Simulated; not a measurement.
**SnO2 (Cassiterite): G0W0 against the exchange fraction of its start**

Wanted: the sensitivity of G0W0 for SnO2 (Cassiterite) to the exact-exchange fraction.

Method: G0W0 on a series of starts, plane waves, PAW.

**Experimental background.**

- Gap 3.6 eV: experimental gap quoted from earlier work; bulk crystal (quoted in “Study on the Photocatalytic Properties of Flower-Shaped SnO2”, 2022, pmc:9565917).

## (1) Starting point

Symmetry: P4_2/mnm, No. 136, tetragonal system. The conventional cell has a = 4.738 Å, b = 4.738 Å, c = 3.187 Å, α = 90.00°, β = 90.00°, γ = 90.00°. Nearest to Sn lie 6 O at 2.05 to 2.06 Å. Nearest to O lie 3 Sn at 2.05 to 2.06 Å. Farther neighbours and most contacts between anions are not listed.

The cell and positions come from the Crystallography Open Database and are kept as given unless a step says otherwise. The default PAW set here is soft_2. Its files were made with PBE.

## (2) Start PBE

G0W0 replaces the xc potential by the self-energy, built once from these orbitals. Only a window of levels is corrected, while the sums run over the empty bands that the input names.

This step: G0W0 on PBE, plane waves, PAW.

Input file input.yaml:

```yaml
crystal:
  lattice:
    - [4.738, 0.0, 0.0]
    - [0.0, 4.738, 0.0]
    - [0.0, 0.0, 3.1865]
  atoms:
    - { symbol: Sn, position: [0.0, 0.0, 0.0] }
    - { symbol: Sn, position: [0.5, 0.5, 0.5] }
    - { symbol: O, position: [0.3071, 0.3071, 0.0] }
    - { symbol: O, position: [0.1929, 0.8071, 0.5] }
    - { symbol: O, position: [0.6929, 0.6929, 0.0] }
    - { symbol: O, position: [0.8071, 0.1929, 0.5] }
kpoints:
  mp_grid: { grid: [4, 4, 4] }
hamiltonian:
  xc: pbe
scf:
  occupations: { method: fixed }
gw:
  n_empty_bands: 298
  ecut_chi: 150.0
  qp_bands: [v2, c2]
  qp_kpoints: band_edges
  screening: { model: contour_deformation }
```

Run with:

```console
> dft run input.yaml --threads 2 --pin off --max-ram 92160MiB --backend cuda --events-out ev --progress --plain --runs-dir out --devices 1 --max-vram 13GiB  # rebuilt from the run's record
```

Numbers of over 12 decimals in the logs are rounded to 6 here.

Log:

```text
GPUs: using 1 of 1 available (devices: 1).
Engine: dft, x86_64-unknown-linux-gnu
Pseudopotentials: kind: paw
Pseudopotential: Sn, paw, valence charge 14, recommended cutoff 420 eV (normal), Sn.paw
Pseudopotential: O, paw, valence charge 6, recommended cutoff 420 eV (normal), O.paw
Functional definition: PBE
  parameter kappa = 0.804
  parameter beta = 0.066725
  exchange = pbe_x(kappa = kappa, mu = beta*pi^2/3)
  correlation = pbe_c(beta = beta)
device memory: the entry about to start is reckoned to put 0.8 GiB on a device that reports 61.8 GiB free (of which the cap on the GPU budget leaves the run 13.0 GiB)
GPU FFT provider: cuFFT
GPU libraries: cuBLAS 13.8.2, cuFFT 12.4.0, cuSOLVER 12.3.4
Crystal: 6 atoms, lattice volume = 71.533 Å³
Basis set: ecut = 420 eV, 1411 PW (Γ)
Bands: 32, of which v1, the nominal top of the filled ones, is band 26 counted from 1 (25 counted from 0)
Symmetry: 16 space group operations
Space group: P42/mnm (ITA 136), of the structure as read, at distance tolerance 4.2e-5 Å
k-points: 18 of 64
Non-local potential: Sn, projectors of the file, l = 0: 2, l = 1: 2, l = 2: 2, l = 3: 2
Non-local potential: O, projectors of the file, l = 0: 2, l = 1: 2, l = 2: 1
PAW form: soft (Blöchl's): semilocal exchange-correlation on the pseudo side does not see the compensation charge
PAW one-centre angular grid: Sn, 590 points (default); XC on 64 Gauss nodes
PAW one-centre angular grid: O, 110 points (default); XC on 64 Gauss nodes
Initial density: superposition of atomic densities (neutral atoms: chi_scale 0, normalization atom), corrected by the library's trained network
Initial wavefunctions: pseudopotential atomic-orbital guess
GPU buffer pool allocated for 24576 grid points (all kernels)
GPU transforms: local potential and band sums: pruned to the plane-wave sphere, on 32×32×24
Functional: x = pbe(κ = 0.804, μ = 0.219515), c = pbe(β = 0.066725)
SCF iter   1: F=—  HF=-14317.827550 eV  |F-HF|=—  |Δ(HF+E_count)|=         —  Δρ=1.06e-3  dr2=2.11e-4  ethr=1.77e-3  ⟨swp⟩=4.0  Hψ=2235  notcnv=0  defer=72
preconditioner: auto → Resta (q_TF=auto, 2.587 Å⁻¹)  ε∞=3.6  [insulator: Δε(μ)=1.283 eV  Ē_g=19.763 eV  n_scr=18 (ndim 8)  ℏωp=31.7 eV  f_vac=0.027  ε∞_Penn≈3.6]
SCF iter   2: F=—  HF=-14317.829246 eV  |F-HF|=—  |Δ(HF+E_count)|=   1.70e-3  Δρ=5.99e-4  dr2=7.74e-5  ethr=4.05e-7  ⟨swp⟩=2.9  Hψ=1298  notcnv=0  defer=72
SCF iter   3: F=—  HF=-14317.829543 eV  |F-HF|=—  |Δ(HF+E_count)|=   2.97e-4  Δρ=2.29e-4  dr2=2.59e-5  ethr=1.49e-7  ⟨swp⟩=2.7  Hψ=956  notcnv=0  defer=72
SCF iter   4: F=—  HF=-14317.829556 eV  |F-HF|=—  |Δ(HF+E_count)|=   1.26e-5  Δρ=5.60e-5  dr2=1.91e-6  ethr=4.98e-8  ⟨swp⟩=2.0  Hψ=746  notcnv=0  defer=72
iter 5 did not close the SCF: its close was put off for the readings that it lacked (scf_convergence_deferred on its scf_iter line)
SCF iter   5: F=-14317.829556 eV  HF=-14317.829556 eV  |F-HF|=1.51e-7  |Δ(HF+E_count)|=   5.29e-7  Δρ=1.40e-5  dr2=8.43e-8  ethr=3.68e-9  ⟨swp⟩=2.1  Hψ=941  notcnv=0  defer=72
SCF iter   6: F=-14317.829556 eV  HF=-14317.829556 eV  |F-HF|=5.45e-9  |Δ(HF+E_count)|=   1.71e-7  Δρ=3.03e-6  dr2=3.53e-9  ethr=1.62e-10  ⟨swp⟩=6.4  Hψ=2419  notcnv=0
SCF 1 converged in 6 iterations: F = -14317.829556 eV  dr2 = 3.53e-9
[...]
device memory: the entry about to start is reckoned to put 0.9 GiB (of the 1.0 GiB reckoned in all, the device holds 0.1 GiB already) on a device that reports 61.7 GiB free (of which the cap on the GPU budget leaves the run 12.9 GiB)
NSCF: frozen V_eff on 18 k-points, pencils in batches of 32, up to order 128
[...]
device memory: the entry about to start is reckoned to put 2.9 GiB on a device that reports 61.8 GiB free (of which the cap on the GPU budget leaves the run 13.0 GiB)
NSCF: frozen V_eff on 18 k-points
G₀W₀ screening: q 1/18
[... further progress lines ...]
SCF converged after 6 iterations
Free energy (F): -14317.829556 eV
Harris-Foulkes:  -14317.829556 eV  (|F-HF|=5.45e-9)
Internal energy: -14317.829556 eV  (E = F + TS)
E sigma→0 (E₀):  -14317.829556 eV
Fermi energy:    9.528859 eV
--- Per-component energies (eV) ---
  E_band       = -114.418522
  E_kinetic    = 1085.345741
  E_local      = -2861.020373  (includes V_loc(G=0)·N_el)
  E_nonlocal   = 134.911707
  E_hartree    = 1491.211764
  E_xc         = -1054.950581
  E_vxc        = -564.062066  (∫ρ·V_xc dr)
  E_paw        = -8930.486051  (= ΣΔE_a)
  E_vpaw       = -892.026357  (= ΣTr[D̂ρ^β])
  E_aug_tail   = 0.010018  (compensation charges beyond the density's cutoff)
  E_ewald      = -4182.851779
  E_smearing   = -0.000000  (= −TS)
  E_closure    = 0.000000  (closes the sum)
  Σ components = -14317.829556   (vs F -14317.829556, Δ=0.00e0)
--- Band table (eV; the first three rows and the last of 18) ---
  k-point 0: bands = [... 22 lower, 8.3075, 8.7549, 8.7549, 9.5289, 10.8096, 15.6959, 15.8975, 15.8975, ... 2 higher]
  k-point 1: bands = [... 22 lower, 7.0118, 8.6906, 8.6906, 9.0286, 13.3864, 16.4846, 17.9807, 17.9807, ... 2 higher]
  k-point 2: bands = [... 22 lower, 7.8755, 7.8755, 8.2711, 8.2711, 15.7701, 15.7701, 19.3182, 19.3182, ... 2 higher]
  k-point 17: bands = [... 22 lower, 8.5599, 8.5599, 8.6943, 8.6943, 14.4679, 14.4679, 18.4248, 18.4248, ... 2 higher]
--- G₀W₀: contour deformation, 7 samples at zero and on the imaginary axis and 2 off it, 64 q-points, 298 empty bands' worth ---
  eigenvalues of the whole cell's RPA ε∞ on this k-mesh (on a slab, of 1 + 4πα/V) = 4.4573, 4.4573, 4.7335; static W/v taken at q = 0 is 0.217816
  gw.qp_kpoints: band_edges: 8 of 18 stored k-points solved, in 1 pass; an edge of the gap read off the rows below is read off those points alone
    valence top: of the k-points left out ik 1 came nearest to being solved in a further pass, in band 26 (counted from 1, as in the quasiparticle table): it holds the edge there only if its correction is more favourable than any solved in that band by at least 0.394 eV; those differ by 0.255 eV
    conduction bottom: of the k-points left out ik 1 came nearest to being solved in a further pass, in band 27 (counted from 1, as in the quasiparticle table): it holds the edge there only if its correction is more favourable than any solved in that band by at least 2.577 eV; those differ by 0.594 eV
    ik  band        ε_KS         Σx   Σc(E_QP)       V_xc       Z   E_QP_lin       E_QP  E_QP is
     0    25      8.7549   -26.4238     4.8384   -20.7674  0.7496     7.9236     7.9368  root
     0    26      9.5289   -27.1775     5.1728   -21.1422  0.7501     8.6518     8.6663  root
     0    27     10.8096   -14.4338    -3.5070   -18.5808  0.8217    11.4534    11.4495  root
     0    28     15.6959   -12.1122    -4.7740   -17.8356  0.8013    16.6620    16.6454  root
     2    25      8.2711   -26.2875     5.3514   -19.9253  0.7414     7.2346     7.2603  root
     2    26      8.2711   -26.2875     5.3514   -19.9253  0.7414     7.2346     7.2603  root
     2    27     15.7701   -14.7508    -4.7860   -20.7659  0.7854    17.0351    16.9993  root
     2    28     15.7701   -14.7508    -4.7860   -20.7659  0.7854    17.0351    16.9993  root
     3    25      8.7930   -26.5209     4.8681   -20.8236  0.7497     7.9502     7.9639  root
     3    26      9.2422   -26.7033     5.1215   -20.6881  0.7495     8.3323     8.3486  root
     3    27     12.1014   -15.5950    -3.2635   -19.6001  0.8073    12.8492    12.8430  root
     3    28     15.2373   -12.9588    -4.5117   -18.4258  0.7983    16.2093    16.1926  root
     6    25      8.8952   -26.5627     4.9607   -20.7333  0.7496     8.0109     8.0264  root
     6    26      8.8952   -26.5627     4.9607   -20.7333  0.7496     8.0109     8.0264  root
[...]
13    28     14.8976   -14.5793    -4.4342   -20.0993  0.7948    16.0050    15.9834  root
    17    25      8.6943   -26.6246     5.3565   -20.3046  0.7438     7.7098     7.7308  root
    17    26      8.6943   -26.6246     5.3565   -20.3046  0.7438     7.7098     7.7308  root
    17    27     14.4679   -13.3307    -4.3786   -18.6872  0.8099    15.4599    15.4458  root
    17    28     14.4679   -13.3307    -4.3786   -18.6872  0.8099    15.4599    15.4458  root
```

The job ended after 11 s (1 × NVIDIA H100 80GB HBM3 (shared by 6 runs) with 2 threads of AMD EPYC 7R13 (Zen 3), shared host; peak memory 1.5 GiB; 15 s of CPU time).

Numbers from this step:

```
bands summed                                 : 324
RPA ε∞ on this mesh (eigenvalues)            : 4.457, 4.457, 4.734
plane waves in the screening matrix          : 315
q-points in the mesh                         : 64
G0W0 gap on the mesh                         : 2.783 eV
k of the valence top                         : 0, 0, 0
k of the conduction bottom                   : 0, 0, 0
starting gap on the mesh                     : 1.281 eV
Z at the valence top                         : 0.7501
Z at the conduction bottom                   : 0.8217
least direct G0W0 gap on the computed points : 2.783 eV
```

The gap on the mesh goes from 1.28 eV to 2.78 eV, a correction of +1.50 eV. Between the two edge states, bare exchange in place of the xc potential would open the gap by 10.18 eV, and correlation takes back 8.68 eV.

## (3) Start PBE with 5 % exact exchange

The share of exact exchange in the start is moved, to follow start and result together. These starts are built on PBE, whatever the semilocal base run was.

This step: G0W0 on PBE (exact-exchange fraction 0.05), plane waves, PAW.

Changes to input.yaml since step 2:

```diff
@@ -15,3 +15,3 @@
 hamiltonian:
-  xc: pbe
+  xc: { exchange: pbe, correlation: pbe, exx: { coeff: 0.05 } }
 scf:
```

Log:

```text
GPUs: using 1 of 1 available (devices: 1).
[...]
davidson cushion auto → on  (no smearing: the cushion is to keep the highest requested band from converging to the state above it; pin scf.eigensolver.cushion to override)
[...]
GPU FFT provider: cuFFT
GPU libraries: cuBLAS 13.8.2, cuFFT 12.4.0, cuSOLVER 12.3.4
Crystal: 6 atoms, lattice volume = 71.533 Å³
Basis set: ecut = 420 eV, 1411 PW (Γ)
Bands: 32, of which v1, the nominal top of the filled ones, is band 26 counted from 1 (25 counted from 0)
Symmetry: 16 space group operations
[...]
k-points: 18 of 64
[...]
GPU buffer pool allocated for 24576 grid points (all kernels)
[...]
SCF iter   1: F=—  HF=-14317.827164 eV  |F-HF|=—  |Δ(HF+E_count)|=         —  Δρ=1.17e-3  dr2=2.57e-4  ethr=1.77e-3  ⟨swp⟩=7.6  Hψ=2725  notcnv=0
[...]
0    25      8.4259   -26.4530     4.6848   -21.1182  0.7626     7.7697     7.7758  root
     0    26      9.1849   -27.1807     5.0093   -21.4869  0.7626     8.4936     8.5004  root
     0    27     10.9421   -14.2512    -3.5181   -18.3600  0.8319    11.5351    11.5327  root
     0    28     15.9066   -11.9333    -4.6708   -17.4490  0.8138    16.7606    16.7515  root
     2    25      7.9056   -26.2961     5.1614   -20.3004  0.7552     7.0588     7.0713  root
     2    26      7.9056   -26.2961     5.1614   -20.3004  0.7552     7.0588     7.0713  root
     2    27     16.0055   -14.6311    -4.6849   -20.4484  0.7980    17.1556    17.1378  root
     2    28     16.0055   -14.6311    -4.6849   -20.4484  0.7980    17.1556    17.1378  root
[...]
17    25      8.3337   -26.6262     5.1729   -20.6686  0.7570     7.5389     7.5490  root
    17    26      8.3337   -26.6262     5.1729   -20.6686  0.7570     7.5389     7.5490  root
    17    27     14.6619   -13.1851    -4.3181   -18.3890  0.8208    15.5556    15.5478  root
    17    28     14.6619   -13.1851    -4.3181   -18.3890  0.8208    15.5556    15.5478  root
[key lines of the parts left out:]
Free energy (F): -14319.109075 eV
Fermi energy:    9.184933 eV
```

The job ended after 37 s (1 × NVIDIA H100 80GB HBM3 (shared by 6 runs) with 2 threads; peak memory 1.9 GiB).

Numbers from this step:

| Item | Value |
| --- | --- |
| bands summed | 324 |
| RPA ε∞ on this mesh (eigenvalues) | 4.053, 4.053, 4.411 |
| plane waves in the screening matrix | 315 |
| q-points in the mesh | 64 |
| G0W0 gap on the mesh | 3.032 eV |
| k of the valence top | 0, 0, 0 |
| k of the conduction bottom | 0, 0, 0 |
| starting gap on the mesh | 1.757 eV |
| Z at the valence top | 0.7626 |
| Z at the conduction bottom | 0.8319 |
| least direct G0W0 gap on the computed points | 3.032 eV |

Against the run with 4×4×4 mesh, 298 empty bands, screening to 150 eV on PBE, the gap moves by +0.25 eV, while the start moved by +0.48 eV.

## (4) Start PBE with 15 % exact exchange

This step: G0W0 on PBE (exact-exchange fraction 0.15), plane waves, PAW.

Changes to input.yaml since step 3:

```diff
@@ -15,3 +15,3 @@
 hamiltonian:
-  xc: { exchange: pbe, correlation: pbe, exx: { coeff: 0.05 } }
+  xc: { exchange: pbe, correlation: pbe, exx: { coeff: 0.15 } }
 scf:
```

Log:

```text
GPUs: using 1 of 1 available (devices: 1).
[...]
GPU FFT provider: cuFFT
GPU libraries: cuBLAS 13.8.2, cuFFT 12.4.0, cuSOLVER 12.3.4
Crystal: 6 atoms, lattice volume = 71.533 Å³
Basis set: ecut = 420 eV, 1411 PW (Γ)
Bands: 32, of which v1, the nominal top of the filled ones, is band 26 counted from 1 (25 counted from 0)
Symmetry: 16 space group operations
[...]
k-points: 18 of 64
[...]
2    27     16.4825   -14.3960    -4.5251   -19.8066  0.8180    17.3745    17.3680  root
     2    28     16.4825   -14.3960    -4.5251   -19.8066  0.8180    17.3745    17.3680  root
[...]
17    25      7.6060   -26.6282     4.8493   -21.4047  0.7790     7.2302     7.2318  root
    17    26      7.6060   -26.6282     4.8493   -21.4047  0.7790     7.2302     7.2318  root
    17    27     15.0587   -12.9046    -4.2120   -17.7886  0.8383    15.7337    15.7307  root
    17    28     15.0587   -12.9046    -4.2120   -17.7886  0.8383    15.7337    15.7307  root
[key lines of the parts left out:]
Free energy (F): -14321.723783 eV
Fermi energy:    8.489161 eV
```

Wall time 32 s (1 × NVIDIA H100 80GB HBM3 (shared by 6 runs) with 2 threads); peak memory 1.8 GiB.

This step gave:

```
bands summed                                 : 324
RPA ε∞ on this mesh (eigenvalues)            : 3.528, 3.528, 3.907
plane waves in the screening matrix          : 315
G0W0 gap on the mesh                         : 3.485 eV
k of the valence top                         : 0, 0, 0
k of the conduction bottom                   : 0, 0, 0
starting gap on the mesh                     : 2.742 eV
least direct G0W0 gap on the computed points : 3.485 eV
```

Against the run with 4×4×4 mesh, 298 empty bands, screening to 150 eV on PBE with 5 % exact exchange, the gap moves by +0.45 eV, while the start moved by +0.98 eV.

## (5) Start PBE with 30 % exact exchange

This step: G0W0 on PBE (exact-exchange fraction 0.3), plane waves, PAW.

Changes to input.yaml since step 4:

```diff
@@ -15,3 +15,3 @@
 hamiltonian:
-  xc: { exchange: pbe, correlation: pbe, exx: { coeff: 0.15 } }
+  xc: { exchange: pbe, correlation: pbe, exx: { coeff: 0.3 } }
 scf:
```

Log:

```text
GPUs: using 1 of 1 available (devices: 1).
[...]
GPU FFT provider: cuFFT
GPU libraries: cuBLAS 13.8.2, cuFFT 12.4.0, cuSOLVER 12.3.4
Crystal: 6 atoms, lattice volume = 71.533 Å³
Basis set: ecut = 420 eV, 1411 PW (Γ)
Bands: 32, of which v1, the nominal top of the filled ones, is band 26 counted from 1 (25 counted from 0)
Symmetry: 16 space group operations
[...]
k-points: 18 of 64
[...]
2    27     17.2122   -14.0537    -4.3209   -18.8292  0.8415    17.6679    17.6668  root
     2    28     17.2122   -14.0537    -4.3209   -18.8292  0.8415    17.6679    17.6668  root
[...]
17    25      6.5007   -26.6287     4.4302   -22.5260  0.8052     6.8274     6.8283  root
    17    26      6.5007   -26.6287     4.4302   -22.5260  0.8052     6.8274     6.8283  root
    17    27     15.6738   -12.5078    -4.0662   -16.8795  0.8588    15.9797    15.9792  root
    17    28     15.6738   -12.5078    -4.0662   -16.8795  0.8588    15.9797    15.9792  root
[key lines of the parts left out:]
Free energy (F): -14325.777938 eV
Fermi energy:    7.428949 eV
```

Run time: 36 s. Hardware: 1 × NVIDIA H100 80GB HBM3 (shared by 6 runs) with 2 threads; peak memory 1.8 GiB; 41 s of CPU time.

Numbers from this step:

| Property | Result |
| --- | --- |
| bands summed | 324 |
| RPA ε∞ on this mesh (eigenvalues) | 3.046, 3.046, 3.374 |
| plane waves in the screening matrix | 315 |
| G0W0 gap on the mesh | 4.095 eV |
| k of the valence top | 0, 0, 0 |
| k of the conduction bottom | 0, 0, 0 |
| starting gap on the mesh | 4.286 eV |
| least direct G0W0 gap on the computed points | 4.095 eV |

Against the run with 4×4×4 mesh, 298 empty bands, screening to 150 eV on PBE with 15 % exact exchange, the gap moves by +0.61 eV, while the start moved by +1.54 eV.

## (6) Start PBE with 35 % exact exchange

This step: G0W0 on PBE (exact-exchange fraction 0.35), plane waves, PAW.

Changes to input.yaml since step 5:

```diff
@@ -15,3 +15,3 @@
 hamiltonian:
-  xc: { exchange: pbe, correlation: pbe, exx: { coeff: 0.3 } }
+  xc: { exchange: pbe, correlation: pbe, exx: { coeff: 0.35 } }
 scf:
```

Log:

```text
GPUs: using 1 of 1 available (devices: 1).
[...]
GPU FFT provider: cuFFT
GPU libraries: cuBLAS 13.8.2, cuFFT 12.4.0, cuSOLVER 12.3.4
Crystal: 6 atoms, lattice volume = 71.533 Å³
Basis set: ecut = 420 eV, 1411 PW (Γ)
Bands: 32, of which v1, the nominal top of the filled ones, is band 26 counted from 1 (25 counted from 0)
Symmetry: 16 space group operations
[...]
k-points: 18 of 64
[...]
2    27     17.4586   -13.9425    -4.2583   -18.5003  0.8481    17.7586    17.7581  root
     2    28     17.4586   -13.9425    -4.2583   -18.5003  0.8481    17.7586    17.7581  root
[...]
17    25      6.1288   -26.6285     4.3041   -22.9039  0.8127     6.7060     6.7083  root
    17    26      6.1288   -26.6285     4.3041   -22.9039  0.8127     6.7060     6.7083  root
    17    27     15.8835   -12.3813    -4.0193   -16.5748  0.8646    16.0577    16.0576  root
    17    28     15.8835   -12.3813    -4.0193   -16.5748  0.8646    16.0577    16.0576  root
[key lines of the parts left out:]
Free energy (F): -14327.162809 eV
Fermi energy:    7.071378 eV
```

The job ended after 53 s (1 × NVIDIA H100 80GB HBM3 (shared by 6 runs) with 2 threads; peak memory 1.8 GiB; 66 s of CPU time).

Numbers from this step:

| Item | Value |
| --- | --- |
| bands summed | 324 |
| RPA ε∞ on this mesh (eigenvalues) | 2.926, 2.926, 3.236 |
| plane waves in the screening matrix | 315 |
| G0W0 gap on the mesh | 4.284 eV |
| k of the valence top | 0, 0, 0 |
| k of the conduction bottom | 0, 0, 0 |
| starting gap on the mesh | 4.816 eV |
| least direct G0W0 gap on the computed points | 4.284 eV |

Against the run with 4×4×4 mesh, 298 empty bands, screening to 150 eV on PBE with 30 % exact exchange, the gap moves by +0.19 eV, while the start moved by +0.53 eV.

(Part 1 of 2 ends here.)

[Paths, hosts, dates, memory and timing lines, banners, echoed tables and standing remarks are left out of the program output.]

[Logs are printed without paths, hosts, clocks, repeated set-up lines and the standing remarks that a program may print on its own settings, such as how far it seeks lower states.]

[Runs of the session that timed out or met a known fault of the program may be left out.]

[Cells called generated may have been cut or substituted from an entry of the Crystallography Open Database or the Materials Project.]

[Hosts, paths, dates, database ids (printed as entryN), source tags and the programs' standing remarks are cut or masked in the printed files.]
